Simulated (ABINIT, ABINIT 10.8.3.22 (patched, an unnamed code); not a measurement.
## A GW run on BN (P6_3mc) in ABINIT, with inputs changed

Aim: change inputs of a GW run on BN (P6_3mc) and see what moves.

Method: PBEsol and many-body steps on it, plane waves, in ABINIT 10.8.3.22 (patched build).

The database entry behind the starting cell has ideal inner coordinates that were not refined, so it need not match the best structure at ambient conditions.

## (1) The structure

Symmetry: P6_3mc, No. 186, hexagonal system. The conventional cell has a = 2.536 Å, b = 2.536 Å, c = 4.199 Å, α = 90.00°, β = 90.00°, γ = 120.00°. Nearest to B lie 4 N at 1.56 to 1.57 Å. N has 4 B at 1.56 to 1.57 Å nearest. Farther neighbours and most contacts between anions are not listed.

The cell and positions come from the Crystallography Open Database and are kept as given unless a step says otherwise. This is not the form that BN usually takes at ambient conditions.

## (2) Screening, 3×3×2 mesh, 23 bands, screening to 114.3 eV

This step: ABINIT 10.8.3.22 (patched build); RPA screening on PBEsol, plane waves, norm-conserving pseudopotentials.

The RPA dielectric matrix is built and inverted for each q.

The input, run.abi:

```
acell 3*1.0 Angstrom
rprim 
  2.536000000002 -0.000000000000 0.000000000000
  -1.268000000000 2.196240423999 0.000000000000
  0.000000000000 0.000000000000 4.199000000000
ntypat 2
znucl 5 7
natom 4
typat 1 1 2 2
xred 
  0.666666666667 0.333333333333 0.000000000000
  0.333333333333 0.666666666667 0.500000000000
  0.666666666667 0.333333333333 0.375000000000
  0.333333333333 0.666666666667 0.875000000000
pp_dirpath "pseudos"
pseudos "B.upf, N.upf"
ecut 36
ngkpt 3 3 2
nshiftk 1
shiftk 0 0 0
kptopt 1
chksymbreak 0
istwfk *1
occopt 1
irdwfk 1
optdriver 3
nband 23
ecuteps 4.2
inclvkb 2
awtr 1
symchi 1
indata_prefix "in"
outdata_prefix "out"
tmpdata_prefix "tmp"
```

Run with:

```console
$ abinit run.abi > log
```

Log:

```text
.Version 10.8.3.22 of ABINIT. v10.8.2 released Aug 2026.

 Symmetries : space group P6_3 m c (#186); Bravais hP (primitive hexag.)
[... echo of the input left out ...]
== DATASET  1 ==================================================================
-   mpi_nproc: 1, omp_nthreads: -1 (-1 if OMP is not activated)

--- !DatasetInfo
iteration_state: {dtset: 1, }
dimensions: {natom: 4, nkpt: 6, mband: 23, nsppol: 1, nspinor: 1, nspden: 1, mpw: 1677, }
cutoff_energies: {ecut:  36.0, pawecutdg:  -1.0, }
electrons: {nelect:   1.60000000E+01, charge:   0.00000000E+00, occopt:   1.00000000E+00, tsmear:   1.00000000E-02, }

 SCREENING: Calculation of the susceptibility and dielectric matrices

 Based on a program developped by R.W. Godby, V. Olevano, G. Onida, and L. Reining.
 Incorporated in ABINIT by V. Olevano, G.-M. Rignanese, and M. Torrent.
.Using double precision arithmetic ; gwpc =  8

[... cell and pseudopotentials left out ...]
--------------------------------------------------------------------------------

 ==== K-mesh for the wavefunctions ====
 Number of points in the irreducible wedge :     6
[... list of points left out ...]
 Together with 12 symmetry operations and time-reversal symmetry
 yields    18 points in the full Brillouin Zone.

 ==== Q-mesh for the screening function ====
 Number of points in the irreducible wedge :     6
[... list of points left out ...]
 Together with 12 symmetry operations and time-reversal symmetry
 yields    18 points in the full Brillouin Zone.

 setmesh: FFT mesh size selected  =    15x   15x   30
          total number of points  =         6750

 vcoul_init : cutoff-mode = AUXILIARY_FUNCTION
 q-points for optical limit:   1
     1)      0.000010    0.000020    0.000030

- screening: taking advantage of time-reversal symmetry
- Maximum band index for partially occupied states nbvw = 8
- Remaining bands to be divided among processors   nbcw = 15
- Number of bands treated by each node ~15

 Number of electrons calculated from density =   16.0000; Expected =   16.0000
 average of density, n =  0.101379
 r_s =    1.3304
 omega_plasma =   30.7135 [eV]

 calculating chi0 at frequencies [eV] :
  1    0.000000E+00    0.000000E+00
  2    0.000000E+00    3.071353E+01

--------------------------------------------------------------------------------
  q-point number  1        q = ( 0.000000, 0.000000, 0.000000) [r.l.u.]
--------------------------------------------------------------------------------
[... chi0 elements left out ...]
 For q-point:  0.000010 0.000020 0.000030
  dielectric constant =   5.1957
  dielectric constant without local fields =   5.4719

  Average fulfillment of the sum rule on Im[epsilon] for q-point    1 :     36.85  [%]
[... wings left out ...]
  q-point number  2        q = ( 0.333333, 0.000000, 0.000000) [r.l.u.]
--------------------------------------------------------------------------------
[... chi0 elements left out ...]
  Average fulfillment of the sum rule on Im[epsilon] for q-point    2 :     49.72  [%]

 [... 4 further q-points ...]
```

Elapsed: 2.5 s, on 1 MPI rank of Arm Neoverse V1, shared host; peak memory 0.08 GiB.

Numbers from this step:

```
ε∞ with local fields, on this mesh, along the program's q direction : 5.196
the same without local fields                                       : 5.472
plasma frequency                                                    : 30.71 eV
plane waves in the screening matrix                                 : 67
```

Local fields lower ε∞ by 5 %. On a Γ-centred mesh this coarse the value itself is usually too large, while a short band sum pulls it down.

## (3) Base

The self-energy is evaluated for the states that the input lists, and the levels follow from it, in one-shot runs by the linearised quasiparticle equation.

This step: G0W0 on PBEsol, plane waves, norm-conserving pseudopotentials.

Changes to run.abi since step 2:

```diff
@@ -25,8 +25,17 @@
 irdwfk 1
-optdriver 3
+optdriver 4
 nband 23
+gwcalctyp 0
+ecutsigx 36
+symsigma 1
+nkptgw 2
+kptgw 
+  0.0000000000 0.0000000000 0.0000000000
+  0.3333333333 0.3333333333 0.0000000000
+bdgw 
+  7 10
+  7 11
 ecuteps 4.2
-inclvkb 2
-awtr 1
-symchi 1
+irdscr 1
+ppmodel 1
 indata_prefix "in"
```

Run with:

```console
$ abinit run.abi > log
```

Log:

```text
.Version 10.8.3.22 of ABINIT. v10.8.2 released Aug 2026.

 Symmetries : space group P6_3 m c (#186); Bravais hP (primitive hexag.)
[... echo of the input left out ...]
== DATASET  1 ==================================================================
-   mpi_nproc: 1, omp_nthreads: -1 (-1 if OMP is not activated)

--- !DatasetInfo
iteration_state: {dtset: 1, }
dimensions: {natom: 4, nkpt: 6, mband: 23, nsppol: 1, nspinor: 1, nspden: 1, mpw: 1677, }
cutoff_energies: {ecut:  36.0, pawecutdg:  -1.0, }
electrons: {nelect:   1.60000000E+01, charge:   0.00000000E+00, occopt:   1.00000000E+00, tsmear:   1.00000000E-02, }

 SIGMA: Calculation of the GW corrections

 Based on a program developped by R.W. Godby, V. Olevano, G. Onida, and L. Reining.
 Incorporated in ABINIT by V. Olevano, G.-M. Rignanese, and M. Torrent.
.Using double precision arithmetic ; gwpc =  8

[... cell and pseudopotentials left out ...]
--------------------------------------------------------------------------------

 ==== K-mesh for the wavefunctions ====
 Number of points in the irreducible wedge :     6
[... list of points left out ...]
 Together with 12 symmetry operations and time-reversal symmetry
 yields    18 points in the full Brillouin Zone.

 ==== Q-mesh for screening function ====
 Number of points in the irreducible wedge :     6
[... list of points left out ...]
 Together with 12 symmetry operations and time-reversal symmetry
 yields    18 points in the full Brillouin Zone.

 vcoul_init : cutoff-mode = AUXILIARY_FUNCTION
 q-points for optical limit:   1
     1)      0.000010    0.000020    0.000030
 setmesh: FFT mesh size selected  =    27x   27x   48
          total number of points  =        34992

 Number of electrons calculated from density =   16.0000; Expected =   16.0000
 average of density, n =  0.101379
 r_s =    1.3304
 omega_plasma =   30.7135 [eV]

 === KS Band Gaps ===
  >>>> For spin  1
   Minimum direct gap =   8.4459 [eV], located at k-point      :   0.0000  0.0000  0.0000
   Fundamental gap    =   5.0411 [eV], Top of valence bands at :   0.0000  0.0000  0.0000
                                       Bottom of conduction at :   0.3333  0.3333  0.0000
 SIGMA fundamental parameters:
 PLASMON POLE MODEL  1
 number of plane-waves for SigmaX                 1677
 number of plane-waves for SigmaC and W             67
 number of plane-waves for wavefunctions          1677
 number of bands                                    23
 number of independent spin polarizations            1
 number of spinorial components                      1
 number of k-points in IBZ                           6
 number of q-points in IBZ                           6
 number of symmetry operations                      12
 number of k-points in BZ                           18
 number of q-points in BZ                           18
 number of frequencies for dSigma/dE                 9
 frequency step for dSigma/dE [eV]                0.25
 number of omega for Sigma on real axis              0
 max omega for Sigma on real axis  [eV]           0.00
 zcut for avoiding poles [eV]                     0.10

 EPSILON^-1 parameters (SCR file):
 dimension of the eps^-1 matrix on file             67
 dimension of the eps^-1 matrix used                67
 number of plane-waves for wavefunctions          1677
 number of bands                                    23
 number of q-points in IBZ                           6
 number of frequencies                               2
 number of real frequencies                          1
 number of imag frequencies                          1

 matrix elements of self-energy operator (all in [eV])

 Perturbative Calculation

--- !SelfEnergy_ee
iteration_state: {dtset: 1, }
kpoint     : [   0.000,    0.000,    0.000, ]
spin       : 1
KS_gap     :    8.446
QP_gap     :   10.570
Delta_QP_KS:    2.124
data: !SigmaeeData |
     Band     E0 <VxcDFT>   SigX SigC(E0)      Z dSigC/dE  Sig(E)    E-E0       E
        7   8.522 -18.525 -22.211   4.009   0.835  -0.197 -18.256   0.269   8.792
        8   8.522 -18.525 -22.211   4.009   0.835  -0.197 -18.256   0.269   8.792
        9  16.968 -13.576  -6.745  -4.027   0.854  -0.171 -11.182   2.393  19.361
       10  16.968 -13.576  -6.745  -4.027   0.854  -0.171 -11.182   2.393  19.361

--- !SelfEnergy_ee
iteration_state: {dtset: 1, }
kpoint     : [   0.333,    0.333,    0.000, ]
spin       : 1
KS_gap     :   10.530
QP_gap     :   12.775
Delta_QP_KS:    2.245
data: !SigmaeeData |
     Band     E0 <VxcDFT>   SigX SigC(E0)      Z dSigC/dE  Sig(E)    E-E0       E
        7   3.033 -16.107 -21.018   4.428   0.823  -0.215 -16.505  -0.397   2.636
        8   3.033 -16.108 -21.018   4.428   0.823  -0.215 -16.505  -0.397   2.636
        9  13.563 -12.056  -6.379  -3.544   0.866  -0.155 -10.208   1.848  15.411
       10  22.069 -15.753  -7.525  -4.823   0.826  -0.210 -12.939   2.814  24.883
       11  22.069 -15.753  -7.525  -4.823   0.826  -0.210 -12.939   2.814  24.883

== END DATASET(S) ==============================================================
================================================================================

 -outvars: echo values of variables after computation  --------
           etotal      0.0000000000E+00
            nband          23
             nkpt           6
          spgroup         186
 [... the other variables as echoed above ...]

 Calculation completed.
```

It took 2.3 s on 1 MPI rank; peak memory 0.09 GiB.

Numbers from this step:

- G0W0 gap on the points computed: 6.619 eV
- starting gap on the mesh: 5.041 eV
- k of the valence top: 0, 0, 0
- k of the conduction bottom: 0.3333, 0.3333, 0
- Z at the valence top: 0.835
- Z at the conduction bottom: 0.866
- least direct G0W0 gap on the computed points: 10.57 eV

The gap on the mesh goes from 5.04 eV to 6.62 eV, a correction of +1.58 eV.

## (4) Scissors in G

Changes to run.abi since step 3:

```diff
@@ -40,2 +40,3 @@
 ppmodel 1
+mbpt_sciss 1.0 eV
 indata_prefix "in"
```

Run with:

```console
$ abinit run.abi > log
```

Log:

```text
.Version 10.8.3.22 of ABINIT. v10.8.2 released Aug 2026.

 Symmetries : space group P6_3 m c (#186); Bravais hP (primitive hexag.)
[... echo of the input left out ...]
== DATASET  1 ==================================================================
-   mpi_nproc: 1, omp_nthreads: -1 (-1 if OMP is not activated)

--- !DatasetInfo
iteration_state: {dtset: 1, }
dimensions: {natom: 4, nkpt: 6, mband: 23, nsppol: 1, nspinor: 1, nspden: 1, mpw: 1677, }
cutoff_energies: {ecut:  36.0, pawecutdg:  -1.0, }
electrons: {nelect:   1.60000000E+01, charge:   0.00000000E+00, occopt:   1.00000000E+00, tsmear:   1.00000000E-02, }

 SIGMA: Calculation of the GW corrections

 Based on a program developped by R.W. Godby, V. Olevano, G. Onida, and L. Reining.
 Incorporated in ABINIT by V. Olevano, G.-M. Rignanese, and M. Torrent.
.Using double precision arithmetic ; gwpc =  8

[... cell and pseudopotentials left out ...]
--------------------------------------------------------------------------------

 ==== K-mesh for the wavefunctions ====
 Number of points in the irreducible wedge :     6
[... list of points left out ...]
 Together with 12 symmetry operations and time-reversal symmetry
 yields    18 points in the full Brillouin Zone.

 ==== Q-mesh for screening function ====
 Number of points in the irreducible wedge :     6
[... list of points left out ...]
 Together with 12 symmetry operations and time-reversal symmetry
 yields    18 points in the full Brillouin Zone.

 vcoul_init : cutoff-mode = AUXILIARY_FUNCTION
 q-points for optical limit:   1
     1)      0.000010    0.000020    0.000030
 setmesh: FFT mesh size selected  =    27x   27x   48
          total number of points  =        34992

 Number of electrons calculated from density =   16.0000; Expected =   16.0000
[...]
max omega for Sigma on real axis  [eV]           0.00
 zcut for avoiding poles [eV]                     0.10
 scissor energy [eV]                              1.00

 EPSILON^-1 parameters (SCR file):
 dimension of the eps^-1 matrix on file             67
 dimension of the eps^-1 matrix used                67
 number of plane-waves for wavefunctions          1677
 number of bands                                    23
 number of q-points in IBZ                           6
 number of frequencies                               2
 number of real frequencies                          1
 number of imag frequencies                          1

 matrix elements of self-energy operator (all in [eV])

 Perturbative Calculation

--- !SelfEnergy_ee
iteration_state: {dtset: 1, }
kpoint     : [   0.000,    0.000,    0.000, ]
spin       : 1
KS_gap     :    8.446
QP_gap     :   10.674
Delta_QP_KS:    2.228
data: !SigmaeeData |
     Band     E0 <VxcDFT>   SigX SigC(E0)      Z dSigC/dE  Sig(E)    E-E0       E
        7   8.522 -18.525 -22.211   4.040   0.836  -0.196 -18.229   0.296   8.818
        8   8.522 -18.525 -22.211   4.040   0.836  -0.196 -18.229   0.296   8.818
        9  16.968 -13.576  -6.745  -4.047   0.854  -0.171 -11.052   2.524  19.492
[...]
--- !SelfEnergy_ee
iteration_state: {dtset: 1, }
kpoint     : [   0.333,    0.333,    0.000, ]
spin       : 1
KS_gap     :   10.530
QP_gap     :   12.869
Delta_QP_KS:    2.339
data: !SigmaeeData |
     Band     E0 <VxcDFT>   SigX SigC(E0)      Z dSigC/dE  Sig(E)    E-E0       E
[...]
10  22.069 -15.753  -7.525  -4.841   0.827  -0.209 -12.779   2.974  25.043
       11  22.069 -15.753  -7.525  -4.841   0.827  -0.209 -12.779   2.974  25.043

== END DATASET(S) ==============================================================
================================================================================

 -outvars: echo values of variables after computation  --------
           etotal      0.0000000000E+00
            nband          23
             nkpt           6
          spgroup         186
 [... the other variables as echoed above ...]

 Calculation completed.
```

Run time: 2.3 s. Hardware: 1 MPI rank; peak memory 0.09 GiB.

This step gave:

```
G0W0 gap on the points computed              : 6.709 eV
starting gap on the mesh                     : 5.041 eV
k of the valence top                         : 0, 0, 0
k of the conduction bottom                   : 0.3333, 0.3333, 0
Z at the valence top                         : 0.836
Z at the conduction bottom                   : 0.867
least direct G0W0 gap on the computed points : 10.67 eV
```

## (5) Another k mesh than the file's

Changes to run.abi since step 4:

```diff
@@ -17,3 +17,3 @@
 ecut 36
-ngkpt 3 3 2
+ngkpt 4 4 3
 nshiftk 1
@@ -40,3 +40,2 @@
 ppmodel 1
-mbpt_sciss 1.0 eV
 indata_prefix "in"
```

Run with:

```console
$ abinit run.abi > log
```

Log:

```text
.Version 10.8.3.22 of ABINIT. v10.8.2 released Aug 2026.

 Symmetries : space group P6_3 m c (#186); Bravais hP (primitive hexag.)
================================================================================
 Values of the parameters that define the memory need of the present run
     intxc =       0    ionmov =       0      iscf =       7    lmnmax =       4
     lnmax =       4     mgfft =      45  mpssoang =       2    mqgrid =    3001
     natom =       4  nloc_mem =       1    nspden =       1   nspinor =       1
    nsppol =       1      nsym =      12    n1xccc =    2501    ntypat =       2
    occopt =       1   xclevel =       2
-    mband =          23        mffmem =           1         mkmem =           8
       mpw =        1677          nfft =       32805          nkpt =           8
================================================================================
  Rough estimation (10% accuracy) of disk space for files :
================================================================================

--------------------------------------------------------------------------------
------------- Echo of variables that govern the present computation ------------
--------------------------------------------------------------------------------
 -outvars: echo values of preprocessed input variables --------
            acell      1.8897261259E+00  1.8897261259E+00  1.8897261259E+00 Bohr

             bdgw           7      10       7      11
      chksymbreak           0
             ecut      3.60000000E+01 Hartree
          ecuteps      4.20000000E+00 Hartree
         ecutsigx      3.60000000E+01 Hartree
          ecutwfn      3.60000000E+01 Hartree
-          fftalg         112
           irdscr           1
           irdwfk           1

[...]
SIGMA: Calculation of the GW corrections

 Based on a program developped by R.W. Godby, V. Olevano, G. Onida, and L. Reining.
 Incorporated in ABINIT by V. Olevano, G.-M. Rignanese, and M. Torrent.
.Using double precision arithmetic ; gwpc =  8

 Real(R)+Recip(G) space primitive vectors, cartesian coordinates (Bohr,Bohr^-1):
 R(1)=  4.7923455  0.0000000  0.0000000  G(1)=  0.2086661  0.1204734  0.0000000
 R(2)= -2.3961727  4.1502929  0.0000000  G(2)=  0.0000000  0.2409468  0.0000000
 R(3)=  0.0000000  0.0000000  7.9349600  G(3)=  0.0000000  0.0000000  0.1260246
 Unit cell volume ucvol=  1.5782348E+02 bohr^3
 Angles (23,13,12)=  9.00000000E+01  9.00000000E+01  1.20000000E+02 degrees

--- Pseudopotential description ------------------------------------------------
- B Generated using ONCVPSP code by D. R. Hamann
-  5.00000   3.00000  180301                  znucl, zion, pspdat
12 -116133 1 -1 1534                          pspcod,pspxc,lmax,lloc,mmax
     nproj     2     2
  pspatm : epsatm=    3.20154509
         --- l  ekb(1:nproj) -->
[...]
pspatm: atomic psp has been read  and splines computed

- N Generated using ONCVPSP code by D. R. Hamann
-  7.00000   5.00000  180301                  znucl, zion, pspdat
12 -116133 1 -1 1058                          pspcod,pspxc,lmax,lloc,mmax
     nproj     2     2
  pspatm : epsatm=    5.26508482
         --- l  ekb(1:nproj) -->
             0    7.464189    0.625868
             1   -4.309714   -1.012941
 pspatm: atomic psp has been read  and splines computed

   2.70932157E+02                                ecore*ucvol(ha*bohr**3)
--------------------------------------------------------------------------------

--- !ERROR
message: |
    Cannot continue, basic dimensions/parameters reported in the header do not agree with input file.
    Check consistency between the content of the WFK external file and the input file.

--- from the log ---
Cannot continue, basic dimensions/parameters reported in the header do not agree with input file.
    Check consistency between the content of the WFK external file and the input file.
```

The job ended after 1.2 s (1 MPI rank; peak memory 0.05 GiB).

The run stopped with an error after 1.2 s.

The program's words: Cannot continue, basic dimensions/parameters reported in the header do not agree with input file. Check consistency between the content of the WFK external file and the input file.

The fault put into this input: another k mesh than the file's.

## (6) The runs together

Times are wall times on 1 MPI rank of Arm Neoverse V1, shared host, good to a factor of about two. A run's time includes the screening step that it read.

| run | mesh | bands | screening cutoff (eV) | DFT gap (eV) | gap on the mesh (eV) | direct (eV) | ε∞ used | time |
| --- | --- | --- | --- | --- | --- | --- | --- | --- |
| base | 3×3×2 | 23 | 114.3 | 5.041 | 6.619 | 10.569 | 5.20 | 4.8 s |
| scissors in G | 3×3×2 | 23 | 114.3 | 5.041 | 6.709 | 10.674 | 5.20 | 4.8 s |

## (7) Outcome

```yaml
base: 6.619 eV
scissors_in_g: 6.709 eV
known_limits: not at the basis limit; coarse k mesh
```

Scissors in G: +0.090 eV against base (keys changed: mbpt_sciss). Bands and cutoff are finite, so the gap is not at the basis limit. The miss can reach some tenths of an eV and take either sign; the mesh is an error of its own. In the G0W0 runs levels were corrected at 2 k points alone, so a gap called «on the mesh» is the least over those, and an edge elsewhere would be missed. The 3×3×2 mesh is coarse for this cell, which bears on the long-range parts of exchange and screening.

[Paths, hosts, dates, memory and timing lines, banners, echoed tables and standing remarks are left out of the program output.]

[Logs are printed without paths, hosts, clocks, repeated set-up lines and the standing remarks that a program may print on its own settings, such as how far it seeks lower states.]

[Runs of the session that timed out or met a known fault of the program may be left out.]

[Hosts, paths, dates, database ids (printed as entryN), source tags and the programs' standing remarks are cut or masked in the printed files.]

[G0W0 gaps are taken among the corrected bands and points alone; a level outside them can change the order at an edge.]

[Where the unnamed code stands beside ABINIT at settings called matched, ABINIT's density can come from a denser mesh and the files from another edition; pairs whose starting gaps differed by over 0.03 eV were left out, so agreement reads better than it is.]
